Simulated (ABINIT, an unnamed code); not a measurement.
RbH (Fm-3m), treated twice.

The database entry behind the starting cell differs from later determinations by our own check (0.1 to 0.3 % short, probably kX units), so it need not match the best structure at ambient conditions.

```
Rb H
1.0
     0.00000    3.01850    3.01850
     3.01850    0.00000    3.01850
     3.01850    3.01850    0.00000
Rb H
1 1
Direct
  0.00000 0.00000 0.00000
  0.50000 0.50000 0.50000
```

The cell and positions come from the Crystallography Open Database and are kept as given unless a step says otherwise.

The first (ABINIT, G0W0 on LDA, norm-conserving files, 4×4×4 mesh, 55 bands, screening to 114.3 eV, Godby-Needs plasmon pole) moved the gap on the mesh from 2.54 eV to 5.02 eV.

Q: What gap does the second give (ABINIT, one-shot COHSEX on LDA, norm-conserving files, 4×4×4 mesh, 55 bands, screening to 114.3 eV, static)?

6.21 eV, that is +1.19 eV from the first. The static limit lacks the factor Z and usually overshoots.

In the one-shot COHSEX run levels were corrected at 2 k points alone, so a gap called «on the mesh» is the least over those, and an edge elsewhere would be missed.

The many-body steps are scalar-relativistic: spin-orbit coupling is not in them.

Wall times in the study that this comes from, which may hold more runs than are used here (ABINIT, LDA, RbH, 2 atoms, cutoff 31 Ha), all on 1 thread of Intel Xeon Platinum 8259CL at 2.50GHz (Skylake/Cascade Lake), shared host:

| run | k-mesh | bands | screening cutoff | frequencies | wall time |
| --- | --- | --- | --- | --- | --- |
| SCF | 6×6×6 | – | – | – | 19 s |
| states at fixed density | 4×4×4 | 141 | – | – | 2.5 min |
| screening | 4×4×4 | 55 | 4.2 Ha | plasmon pole | 21 s |
| G0W0 self-energy | 4×4×4 | 55 | 4.2 Ha | plasmon pole | 18 s |
| one-shot COHSEX self-energy | 4×4×4 | 55 | 4.2 Ha | – | 4.8 s |

Each time is that of one step. Some steps read the files of earlier runs, which need not all be listed here.

[Paths, hosts, dates, memory and timing lines, banners, echoed tables and standing remarks are left out of the program output.]

[Logs are printed without paths, hosts, clocks, repeated set-up lines and the standing remarks that a program may print on its own settings, such as how far it seeks lower states.]

[Runs of the session that timed out or met a known fault of the program may be left out.]

[Hosts, paths, dates, database ids (printed as entryN), source tags and the programs' standing remarks are cut or masked in the printed files.]

[G0W0 gaps are taken among the corrected bands and points alone; a level outside them can change the order at an edge.]

[Where the unnamed code stands beside ABINIT at settings called matched, ABINIT's density can come from a denser mesh and the files from another edition; pairs whose starting gaps differed by over 0.03 eV were left out, so agreement reads better than it is.]
